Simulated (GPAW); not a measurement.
# Ti K ELNES/XANES of LiTiO2 (R3m) from DFT, part 2 of 2

How does the Ti K edge of LiTiO2 (R3m) move when the bonds are compressed or stretched?

GPAW 26.7.0; X-ray absorption from dipole matrix elements to empty bands, plane-wave PAW LDA.

So far. Step 6 (Spectrum with XCH, Ti atom 1): Against the first run the r.m.s. difference is 16 %. A shift of +0.6 eV leaves 9 %. The highest intensity below 24 eV goes from 18.1 eV (2.52) to 18.9 eV (2.62). Step 8 (Spectrum with XCH, Ti atom 1): This run also has another mesh (4×4×4 against 5×5×5), so the 9 % r.m.s. difference can't be laid on the changed setting alone. The highest intensity below 24 eV goes from 18.1 eV (2.52) to 17.6 eV (2.48).

**10. Spectrum with XCH, Ti atom 1**

Changed against the first core-hole run: volume scale from 1 to 1.06.

File xas.py:

```python
import numpy as np
from ase import Atoms
from ase.parallel import parprint, paropen
from gpaw import GPAW, PW, FermiDirac, Mixer, MixerDif, setup_paths
from gpaw.test import gen
setup_paths.insert(0, '.')
gen('Ti', name='fch1s', xcname='LDA', corehole=(1, 0, 1), write_xml=True)
from gpaw.mpi import world
world.barrier()

atoms = Atoms('Ti4O8Li4',
    cell=[[-5.94928916, 0, 0],
     [2.97464458, -5.15223555, 0],
     [2.97464458, -1.71741185, 5.32858923]],
    scaled_positions=[[0.001256, 0.998744, 0.003768],
     [0.501256, 0.498744, 0.003768],
     [0.501256, 0.998744, 0.003768],
     [0.001256, 0.498744, 0.003768],
     [0.411449, 0.588551, 0.234347],
     [0.911449, 0.088551, 0.234347],
     [0.911449, 0.588551, 0.234347],
     [0.411449, 0.088551, 0.234347],
     [0.592647, 0.407353, 0.777941],
     [0.092647, 0.907353, 0.777941],
     [0.092647, 0.407353, 0.777941],
     [0.592647, 0.907353, 0.777941],
     [0.827982, 0.172018, 0.483946],
     [0.327982, 0.672018, 0.483946],
     [0.327982, 0.172018, 0.483946],
     [0.827982, 0.672018, 0.483946]],
    pbc=True)
atoms.calc = calc = GPAW(legacy_gpaw=True, mode=PW(500), xc='LDA', setups={0: 'fch1s'},
    kpts={'size': (4, 4, 4), 'gamma': True}, occupations=FermiDirac(0.1),
    charge=-1, mixer=Mixer(0.1, 5, 50), maxiter=150,
    convergence={'density': 0.0001}, txt='scf.txt')
energy = atoms.get_potential_energy() + calc.get_reference_energy()
ef = calc.get_fermi_level()
out = dict(energy=energy, fermi=ef, forces=atoms.get_forces().tolist())
parprint(f'all-electron energy {energy:.4f} eV, Fermi level {ef:.4f} eV')
ev = np.array([[calc.get_eigenvalues(k, s) for k in range(len(calc.get_ibz_k_points()))] for s in range(calc.get_number_of_spins())])
out['homo'], out['lumo'], out['counts'] = ev[ev < ef].max(), ev[ev > ef].min(), sorted(set((ev < ef).sum((0, 2)).tolist()))
out['filled'] = (ev[:, 0] < ef).sum(1).tolist()

from ase.units import Ha
from gpaw.xas import dipole_matrix_elements
nb = int(calc.get_number_of_electrons() / 2) + 120
top, nb = nb, nb + 8 + nb // 12
nscf = calc.fixed_density(kpts={'size': (4, 4, 4), 'gamma': True}, nbands=nb,
    convergence={'bands': top, 'eigenstates': 1e-5}, maxiter=60, txt='nscf.txt')
cell = atoms.cell.array
ops = [cell.T @ U.T @ np.linalg.inv(cell.T) for U in nscf.wfs.kd.symmetry.op_scc]
E = np.arange(-6, 34, 0.1)
fwhm = np.interp(E, [4, 25], [0.94, 3.5])
Y, X, zero, highest = 0, 0, 1e9, 1e9
for spin in range(nscf.get_number_of_spins()):
    wfs = nscf.wfs
    A = dipole_matrix_elements(wfs.setups[0])
    eps = np.zeros((wfs.kd.nibzkpts, nb))
    d = np.zeros((3, A.shape[1], wfs.kd.nibzkpts, nb), complex)
    for kpt in wfs.kpt_u:
        if kpt.s == spin and 0 in kpt.P_ani:
            eps[kpt.k] = kpt.eps_n * Ha
            d[:, :, kpt.k] = (kpt.weight * wfs.nspins / 2) ** 0.5 * np.inner(A, kpt.P_ani[0])
    world.sum(eps)
    world.sum(d)
    T = np.einsum('amkn,bmkn->abkn', d, d.conj()).real
    T = sum(np.einsum('ai,ijkn,bj->abkn', R, T, R) for R in ops) / len(ops)
    empty = eps > ef
    zero, highest = min(zero, eps[empty].min()), min(highest, eps[:, top - 1].min())
    lines = [(eps, T, empty)] if spin == 0 else lines + [(eps, T, empty)]
for eps, T, empty in lines:
    f = np.einsum('aakn->akn', T).reshape(3, -1)
    x = eps.ravel() - zero
    w = np.interp(x, E, fwhm) / 2.35482
    g = np.exp(-0.5 * ((E[:, None] - x) / w) ** 2) / (w * (2 * np.pi) ** 0.5)
    Y = Y + (f * empty.ravel()) @ g.T
    X = X + (f * ~empty.ravel()) @ g.T
out.update(E=E.round(2).tolist(), xas=Y.tolist(), xes=X.tolist(), zero=zero, valid=highest - zero, nk=len(eps), nb=nb)
for i in range(0, len(E), 10):
    parprint(f'{E[i]:7.2f}', *(f'{v:10.3e}' for v in Y[:, i]))
import json
with paropen('out.json', 'w') as f:
    json.dump(out, f)
```

On the command line:

```bash
> OMP_NUM_THREADS=1 mpirun -n 2 gpaw python xas.py
```

Run time: 6.2 min. Hardware: 2 MPI ranks of Arm Neoverse V2, shared host; peak memory 0.66 GiB.

```csv
E (eV),first run,this run
-2.0,0.00,0.00
-1.0,0.00,0.00
0.0,0.01,0.00
1.0,0.01,0.01
2.0,0.03,0.04
3.0,0.06,0.05
4.0,0.04,0.07
5.0,0.28,0.38
6.0,0.41,0.36
7.0,0.42,0.63
8.0,1.10,1.09
9.0,1.00,0.78
10.0,0.75,0.70
11.0,0.75,0.88
12.0,1.08,1.28
13.0,1.47,1.58
14.0,1.67,1.60
15.0,1.59,1.56
16.0,1.60,1.92
17.0,2.11,2.43
18.0,2.52,2.25
19.0,2.21,1.68
20.0,1.67,1.30
21.0,1.33,1.08
22.0,1.14,0.97
23.0,1.05,0.95
24.0,1.02,0.93
25.0,0.99,0.88
26.0,0.95,0.86
27.0,0.93,0.92
28.0,0.96,1.02
29.0,1.06,1.10
30.0,1.15,1.12
31.0,1.17,1.07
32.0,1.13,0.96
```

This run also has another mesh (4×4×4 against 5×5×5), so the 15 % r.m.s. difference can't be laid on the changed setting alone. The highest intensity below 24 eV goes from 18.1 eV (2.52) to 17.3 eV (2.46).

The photon energy of the zero moves by +0.14 eV.

**11. The volumes side by side**

```
volume  nearest distance (Å)  shift of the zero (eV)  maximum 1 (eV above own zero)  maximum 2 (eV above own zero)  maximum 3 (eV above own zero)  maximum 4 (eV above own zero)
  0.94                 2.015                   -0.16                            5.9                            8.8                           14.6                           18.9
     1                 2.057                   +0.00                            5.6                            8.4                           14.1                           18.1
  1.03                 2.077                   +0.07                            5.5                            8.1                           13.7                           17.6
  1.06                 2.097                   +0.14                            5.4                            7.9                           13.5                           17.3
```

The curves, each shifted by its zero's change so that they share one photon-energy axis, counted from the zero at V × 1:

| E (eV) | V × 0.94 | V × 1 | V × 1.03 | V × 1.06 |
| --- | --- | --- | --- | --- |
| -2.0 | 0.00 | 0.00 | 0.00 | 0.00 |
| -1.0 | 0.00 | 0.00 | 0.00 | 0.00 |
| 0.0 | 0.01 | 0.01 | 0.00 | 0.00 |
| 1.0 | 0.01 | 0.01 | 0.01 | 0.01 |
| 2.0 | 0.03 | 0.03 | 0.04 | 0.04 |
| 3.0 | 0.06 | 0.06 | 0.05 | 0.05 |
| 4.0 | 0.04 | 0.04 | 0.05 | 0.05 |
| 5.0 | 0.27 | 0.28 | 0.33 | 0.33 |
| 6.0 | 0.43 | 0.41 | 0.39 | 0.39 |
| 7.0 | 0.37 | 0.42 | 0.50 | 0.54 |
| 8.0 | 1.06 | 1.10 | 1.12 | 1.09 |
| 9.0 | 1.22 | 1.00 | 0.87 | 0.81 |
| 10.0 | 0.85 | 0.75 | 0.72 | 0.71 |
| 11.0 | 0.75 | 0.75 | 0.79 | 0.83 |
| 12.0 | 0.98 | 1.08 | 1.16 | 1.23 |
| 13.0 | 1.38 | 1.47 | 1.53 | 1.56 |
| 14.0 | 1.72 | 1.67 | 1.63 | 1.61 |
| 15.0 | 1.69 | 1.59 | 1.55 | 1.55 |
| 16.0 | 1.56 | 1.60 | 1.71 | 1.84 |
| 17.0 | 1.81 | 2.11 | 2.28 | 2.39 |
| 18.0 | 2.42 | 2.52 | 2.44 | 2.31 |
| 19.0 | 2.58 | 2.21 | 1.94 | 1.75 |
| 20.0 | 2.12 | 1.67 | 1.46 | 1.33 |
| 21.0 | 1.63 | 1.33 | 1.19 | 1.10 |
| 22.0 | 1.36 | 1.14 | 1.04 | 0.98 |
| 23.0 | 1.22 | 1.05 | 0.99 | 0.95 |
| 24.0 | 1.14 | 1.02 | 0.97 | 0.93 |
| 25.0 | 1.12 | 0.99 | 0.93 | 0.89 |
| 26.0 | 1.09 | 0.95 | 0.89 | 0.86 |
| 27.0 | 1.05 | 0.93 | 0.90 | 0.91 |
| 28.0 | 1.01 | 0.96 | 0.98 | 1.00 |
| 29.0 | 1.04 | 1.06 | 1.08 | 1.10 |
| 30.0 | 1.14 | 1.15 | 1.14 | 1.12 |
| 31.0 | 1.22 | 1.17 | 1.13 | 1.08 |
| 32.0 | 1.23 | 1.13 | 1.06 | 0.98 |

**12. Outcome**

| Quantity | Value |
| --- | --- |
| absorber and edge | Ti K, atom 1 of the ground-state input (counted from 1) |
| surroundings | 3 O at 2.06 Å and 3 O at 2.07 Å (octahedral, site symmetry 3m) |
| highest intensity below 24 eV | 18.1 eV above the zero, height 2.52 |
| photon energy of the zero, with the added terms | 4948.0 eV (raw 4970.6 eV; LDA puts this hole about 13 eV below PBE, itself good to a few eV) |

From V × 0.94 to V × 1.06 the nearest distance grows by 0.082 Å and the zero moves by +0.30 eV. Above their own zero, the maxima move from 5.9 to 5.4 eV, from 8.8 to 7.9 eV, from 14.6 to 13.5 eV and from 18.9 to 17.3 eV. The one highest in energy moves most, in the direction that the rule ΔE·R² ≈ constant for scattering resonances gives. The meshes differ between volumes, which adds to the changes. The Ti K edge of atom 1, with 3 O at 2.06 Å and 3 O at 2.07 Å (octahedral, site symmetry 3m), has its highest intensity of the first 24 eV at 18.1 eV above the zero, near 4966 eV in photon energy (LDA puts this hole about 13 eV below PBE, itself good to a few eV), 2.5 times the mean level of the first 20 eV (Gaussian full width 0.94 eV up to 4 eV, rising linearly to 3.5 eV at 25 eV). At the Ti K edge of atom 1 polarisation matters most near 17.6 eV, where the curves differ by 1.3 on this scale. The strongest dipole feature below the main edge lies at 5.6 eV (height 0.46); the site lacks an inversion centre, which allows local p–d mixing besides the mixing with the neighbours' empty states; the run doesn't separate the two. The primitive cell holds an odd number of electrons, so a spin-paired run has to come out metallic; that is right for a metal, but some such compounds are magnetic or distorted insulators. Quadrupole 1s→3d transitions, which feed the pre-edge, are not in the dipole spectrum. The holes are only 5.8 Å apart, so the shape is probably not converged with cell size; no larger cell was run here. The mesh is coarse (0.26 Å⁻¹ between points), so small maxima may be mesh ripples. Lifetime broadening is put in by hand, and intensities beyond about 20 eV depend on it and on the partial waves. The structure is a computed Materials Project entry and may be a hypothetical form.

[Logs are printed without paths, hosts, clocks, repeated set-up lines and the standing remarks that a program may print on its own settings, such as how far it seeks lower states.]

[Hosts, paths, dates, database ids (printed as entryN), source tags and the programs' standing remarks are cut or masked in the printed files.]

[Lists of maxima count a maximum above −3 eV only where it reaches 4 % of the highest in the window and stands out from its surroundings by 2 % of it (1.5 % where it reaches 55 %); shoulders and weaker maxima are passed over, and of the rest the first, up to two pre-edge ones and the few strongest are named.]
